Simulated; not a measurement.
# Ba_Sr (0) in a 56-atom cell of SrAl2S4 (Cccm), part 2 of 2

One charge state (0) of a substitutional impurity in SrAl2S4 (Cccm), run in a cell of 56 host atoms with 1 Sr taken out and 1 Ba put in.

Plane-wave PAW DFT, PBEsol; relaxation and single points of a defect supercell.

So far: The starting structure; Geometry, PBEsol.

## (3) Single point on the relaxed structure

Level of this step: plane-wave PAW DFT, PBEsol; single point of a neutral defect supercell on the structure relaxed with PBEsol.

This run also reports how far each state near the gap is spread.

File q0.point/input.yaml:

```yaml
crystal:
  checkpoint: "../q0.relax.run"
  host: checkpoint
basis:
  ecutwfc: 420
  xc_grid: 2
hamiltonian:
  xc: pbesol
kpoints:
  mp_grid: { grid: [1, 1, 1] }
scf:
  occupations: { method: fixed }
  max_iter: 60
output:
  forces: true
  eigenvalues: true
  charged_corrections:
    epsilon: [5.15, 4.65, 4.64]
    static_epsilon: [9.32, 8.46, 7.92]
    defect_position: [0.875, 0.375, 0.125]
  eigenstates: { localisation: true }
  populations: true
  band_densities: [{ bands: [v1, v1] }, { bands: [c1, c1] }]
  write_density: true
  write_potential: true
  volumetric_format: npy
checkpoint:
  read: "../q0.relax.run"
  write: "../q0.point.run"
  compress: false
  write_wavefunctions: false
  write_every: 100000
```

Launch:

```console
> dft run input.yaml --threads 4 --pin off --max-ram 6594MiB --backend cpu --events-out ev --progress --plain --runs-dir out
```

Numbers of over 12 decimals in the logs are rounded to 6 here.

Log:

```text
[...]
crystal.checkpoint: the structure is that of <dir>, a `relax` run, at its step 5: its result, under pbesol at a charge of 0 e; 56 atoms read, 0 with a starting moment; crystal.structure_sha256 for this input is
[...]
Crystal: 56 atoms, lattice volume = 1277.713 Å³
Basis set: ecut = 420 eV, 24919 PW (Γ), exchange–correlation on 200×162×160 points (8 copies of the dense FFT grid, shifted against one another)
Bands: 216, of which v1, the nominal top of the filled ones, is band 160 counted from 1 (159 counted from 0)
Symmetry: 1 space group operations
[...]
k-points: 1
[...]
SCF iter   1: F=—  HF=-67100.046767 eV  |F-HF|=—  |Δ(HF+E_count)|=         —  Δρ=1.18e-6  dr2=3.40e-8  ethr=3.36e-11  ⟨swp⟩=3.0  Hψ=518  notcnv=0
[...]
SCF iter   2: F=-67100.046767 eV  HF=-67100.046767 eV  |F-HF|=2.91e-8  |Δ(HF+E_count)|=   2.97e-8  Δρ=7.86e-7  dr2=1.64e-8  ethr=1.06e-11  ⟨swp⟩=8.0  Hψ=1152  notcnv=0
SCF 1 converged in 2 iterations: F = -67100.046767 eV  dr2 = 1.64e-8
[...]
SCF converged after 2 iterations
Free energy (F): -67100.046767 eV
[...]
Internal energy: -67100.046767 eV  (E = F + TS)
E sigma→0 (E₀):  -67100.046767 eV
Fermi energy:    4.499414 eV
[...]
--- Forces (eV/Å), atoms counted from 1 ---
  atom   1  Sr     0.00177592     0.00393607     0.00368451
  atom   2  Sr    -0.00142885     0.00467271     0.00728936
  atom   3  Ba    -0.00165449     0.00132177     0.00662431
  [... 17 atoms left out ...]
  atom  21  Al     0.00483312     0.01087147     0.00310091
  [... 5 atoms left out ...]
  atom  27  S      0.00271224     0.00455749    -0.00134052
  [... 3 atoms left out ...]
  atom  31  S      0.00007306    -0.00356685     0.00143378
  [... 3 atoms left out ...]
  atom  35  S     -0.00637132     0.00839784    -0.00178006
  [... 2 atoms left out ...]
  atom  38  S     -0.00176546    -0.00953532    -0.00118841
  [... 4 atoms left out ...]
  atom  43  S     -0.00176520    -0.00083912    -0.00983709
  atom  44  S      0.00129052     0.00246668    -0.00357588
  atom  45  S      0.00125317    -0.00362936     0.00638254
  [... 1 atom left out ...]
  atom  47  S     -0.00102404     0.00406396     0.00128808
  [... 9 atoms left out ...]
  max |Σ_I F_I| component: 3.44e-5 eV/Å
--- Band table (eV) ---
[...]
--- Löwdin populations: 56 sites ---
  site symbol       q [e]
     0     Sr      8.3120
     1     Sr      8.3143
     2     Ba      8.2584
  [... 17 atoms left out ...]
    20     Al      2.4556
  [... 5 atoms left out ...]
    26      S      6.5765
  [... 3 atoms left out ...]
    30      S      6.5768
  [... 3 atoms left out ...]
    34      S      6.5766
  [... 2 atoms left out ...]
    37      S      6.5767
  [... 4 atoms left out ...]
    42      S      6.5745
    43      S      6.5741
    44      S      6.5743
  [... 1 atom left out ...]
    46      S      6.5742
  [... 9 atoms left out ...]
  spilling = 0.012483 (of n_electrons = 320.000000)
--- Band densities, each state counted as filled ---
  window                                       electrons  max residual (eV)  cut levels
  bands: [v1, v1]                               2.000000             2.1e-9           0
  bands: [c1, c1]                               2.000000             2.3e-4           0
```

Run time: 5.2 s. Hardware: 4 threads of Arm Neoverse V2, shared host; peak memory 1.3 GiB; 19 s of CPU time.

States next to the filling edge at the first k-point, on the run's own zero (eigenstates.tsv). The participation number counts the atoms that a state is spread over, of 56; bands count from 0.

| spin | band | energy (eV) | occupation | participation | largest share on | share |
| --- | --- | --- | --- | --- | --- | --- |
| both | 154 | 4.262 | 2.00 | 41.7 | S54 | 0.03 |
| both | 155 | 4.370 | 2.00 | 37.6 | S42 | 0.03 |
| both | 156 | 4.426 | 2.00 | 37.4 | S51 | 0.04 |
| both | 157 | 4.465 | 2.00 | 37.4 | S54 | 0.03 |
| both | 158 | 4.479 | 2.00 | 37.2 | S29 | 0.04 |
| both | 159 | 4.499 | 2.00 | 37.0 | S36 | 0.04 |
| both | 160 | 8.300 | 0.00 | 39.0 | Ba3 | 0.07 |
| both | 161 | 8.447 | 0.00 | 50.4 | Ba3 | 0.04 |
| both | 162 | 8.461 | 0.00 | 54.8 | Sr5 | 0.02 |
| both | 163 | 8.712 | 0.00 | 44.0 | Sr7 | 0.03 |
| both | 164 | 8.718 | 0.00 | 43.7 | Al17 | 0.03 |

Under PBEsol at the zone centre alone, the highest filled state is spread over 37 of 56 atoms, and the lowest empty one, 3.80 eV above it, is spread over 39 of 56 atoms.

Löwdin populations of the atoms near the centre, and their excess over far atoms of the same element, which can also hold differences between inequivalent host sites (the log counts sites from 0):

| atom | distance from the centre (Å) | electrons | excess |
| --- | --- | --- | --- |
| Ba3 | 0.01 | 8.258 | - |
| S35 | 3.15 | 6.577 | 0.006 |
| S38 | 3.15 | 6.577 | 0.006 |
| S31 | 3.15 | 6.577 | 0.006 |
| S27 | 3.16 | 6.576 | 0.006 |
| S43 | 3.17 | 6.574 | 0.004 |
| S45 | 3.17 | 6.574 | 0.004 |
| S47 | 3.17 | 6.574 | 0.004 |

Smooth density of the highest filled band in the ac plane at fractional y = 0.375, through the centre, with atoms of Ba and Sr and Al and S within 0.45 Å of it.

Ten steps, logarithmic in the rise over the least value, from '0' (0.00 × 1e-2 Å⁻³) to '9' (3.50 × 1e-2 Å⁻³), each cell a mean:
```
24676577631000133320013443565310002333200
03589965642000135653103577644320001456642
31358997322000115776411468985110000157886
63125788620001233578641146887510001225898
75301345531001245535653102466531001345467
44320012221000124554233100123332100245653
20111000000000012344310000000011000013454
31000000000000000122210000000000001331233
10000000000000000000000000000000023243101
00123210000000000000000221001000002431000
11035553000000000000000245420000000122101
23325775300000111000011135542000001110001
24676577530000123210023553454200001244320
03689855541000035543013678642200000256653
41368997321000115776411468985200012236887
74125788620001232578641136787520013454698
76411355531001234436653102455532002356657
44420012221000124442343100123332000135664
21121000000000012333101100000011102212455
21000000000000000111100000000000211443123
00000000000000000000000000000000133134310
00023210000000000000000221000000024531210
00024553000000000000000245420000001343200
23324675310000111100011135653100001111211
```
Columns run along a (14.7 Å), rows up along c (11.9 Å). Atoms in or near the plane, at fractional coordinates: Ba at (0.87, 0.12), Sr at (0.88, 0.62), Al at (0.62, 0.12), Al at (0.62, 0.62), Al at (0.13, 0.13), Al at (0.13, 0.63), S at (0.16, 0.42), S at (0.16, 0.92), S at (0.92, 0.33), S at (0.92, 0.83), S at (0.42, 0.33), S at (0.42, 0.83).

Smooth density of the lowest empty band in the ac plane at fractional y = 0.375, through the centre, with atoms of Ba and Sr and Al and S within 0.45 Å of it.

Ten steps, logarithmic in the rise over the least value, from '0' (0.00 × 1e-3 Å⁻³) to '9' (7.69 × 1e-3 Å⁻³), each cell a mean:
```
54212257887652367888777651113566665531456
65543146777654146787776653441245544202456
66543145433443115777655432465212332014676
66543146764211123355433210255421121113687
65543025777665445423321000024443111222356
32332014678877666652454310001234321344565
76422113567888877664145541122112443566777
88751112467788887765314542355544444588878
88874111246778888876531211367777788569987
77776234423567888887653111268888889955776
45665367764246788888765311257888878864533
21344257887423678888877530136777776652454
44311367887642367888777652113566655421345
55443145666654146787776653441234443201345
55442155433443115777655431565212332014666
65431157764211112355432210355431111113688
65431036777665445523321000134543212221246
22221025678877766652455320001344422454454
65411124577888877764146541122212444677777
88751123567788888765314542355555556689988
88874111246778888876531211478888887778998
78876234423567888887653111278988999877788
56775367874246788888765311258998899965544
22455257887523578888776520146788877753554
```
Columns run along a (14.7 Å), rows up along c (11.9 Å). Atoms in or near the plane, at fractional coordinates: Ba at (0.87, 0.12), Sr at (0.88, 0.62), Al at (0.62, 0.12), Al at (0.62, 0.62), Al at (0.13, 0.13), Al at (0.13, 0.63), S at (0.16, 0.42), S at (0.16, 0.92), S at (0.92, 0.33), S at (0.92, 0.83), S at (0.42, 0.33), S at (0.42, 0.83).

Valence density in the ac plane at fractional y = 0.375, through the centre, with atoms of Ba and Sr and Al and S within 0.45 Å of it. It is the smooth field of the valence electrons, not physical close to the nuclei.

Ten even steps from '0' (0.0 e/Å³) to '9' (2.6 e/Å³), each cell a mean:
```
00124442100000000000000133321000000000000
00013333210000011100000124432100000011000
00001344320000123331000012343200000123310
10000122210000013443200000123210000124432
21000000000000002334310000001100000013344
32100000000000000123321000000000000001234
22100000000000000001221100000000123210011
01100000000000000000011000000000159962000
00000000000000000000000000000000049888300
00000000000000000000000000000000014889720
00111100000000000000000111000000000257520
00123321000000000000000122210000000001110
00134432100000000000000134321000000000000
00024333200000011100000124432100000111100
00001344310000123321000012343100000123321
10000122210000023443100000122100000124343
31000000000000002334310000000000000012334
32100000000000000133321000000000000001234
22100000000000000001221100000000233210011
01100000000000000000011000000000245442100
00000000000000000000000000000000134224310
00000000000000000000000000000000014423420
00011110000000000000000011000000001245431
00123321000000000000000122210000000012211
```
Columns run along a (14.7 Å), rows up along c (11.9 Å). Atoms in or near the plane, at fractional coordinates: Ba at (0.87, 0.12), Sr at (0.88, 0.62), Al at (0.62, 0.12), Al at (0.62, 0.62), Al at (0.13, 0.13), Al at (0.13, 0.63), S at (0.16, 0.42), S at (0.16, 0.92), S at (0.92, 0.33), S at (0.92, 0.83), S at (0.42, 0.33), S at (0.42, 0.83).

From the caveats of place-levels on the PBEsol run of this state at the zone centre alone, each cut to its opening words:

- charge 0: its only k-point is the zone centre, where a defect's energies can be off by tenths of an eV or more
- charge 0: its displacements don't fall off away from the defect: farther atoms stand 0.025 Å off the host's places

## (4) Summary of results

| Property | Result |
| --- | --- |
| charge | 0 |
| total moment | none, the run has no spin polarisation |
| energy gained in the first finished relaxation of this state as set up | 1.21 eV, from the randomly displaced start |
| largest displacement from the ideal sites | 0.08 Å |
| neighbours of Ba3 | S 3.15, S 3.15, S 3.15, S 3.15, S 3.17, S 3.17, S 3.17, S 3.17 Å |
| move of Ba3 off its site | 0.00 Å |
| highest filled state at the first k-point | spread over 37 of 56 atoms |
| lowest empty state at the first k-point | 3.80 eV above it, spread over 39 of 56 atoms |

What this shows: At charge 0 the cell relaxes by 1.21 eV from its start (a figure that depends in part on that start) in its first finished relaxation; after the last one (PBEsol) atoms stand up to 0.08 Å from the ideal sites; at the first k-point the highest filled state is spread over 37 of 56 atoms and the lowest empty one lies 3.80 eV above it. place-levels (PBEsol) holds charge 0 at 0 μB, and puts (+1/0) at -0.01 eV (with band filling) and (0/−1) at 3.85 eV above the valence top, with a gap of 3.80 eV. The energy fell by 1.213 eV from the randomly displaced start; against the sites as typed, S31 ends farthest off, by 0.08 Å, once the mean shift is taken out. Limits: sampling at the zone centre alone can move energies of charged and open-shell states by tenths of an eV or more in cells of this size; PBEsol makes the gap too small and tends to spread out bound carriers; spin–orbit coupling, which can matter with heavy atoms, is left out.

[Logs are printed without paths, hosts, clocks, repeated set-up lines and the standing remarks that a program may print on its own settings, such as how far it seeks lower states.]

[Hosts, paths, dates, database ids (printed as entryN), source tags and the programs' standing remarks are cut or masked in the printed files.]

[A defect's name tells the site on which it was built; relaxed atoms can leave that site.]

[For some hosts the program warned that the k-mesh of the response run may be too coarse for force constants and the static dielectric constant; such warnings are not shown here.]
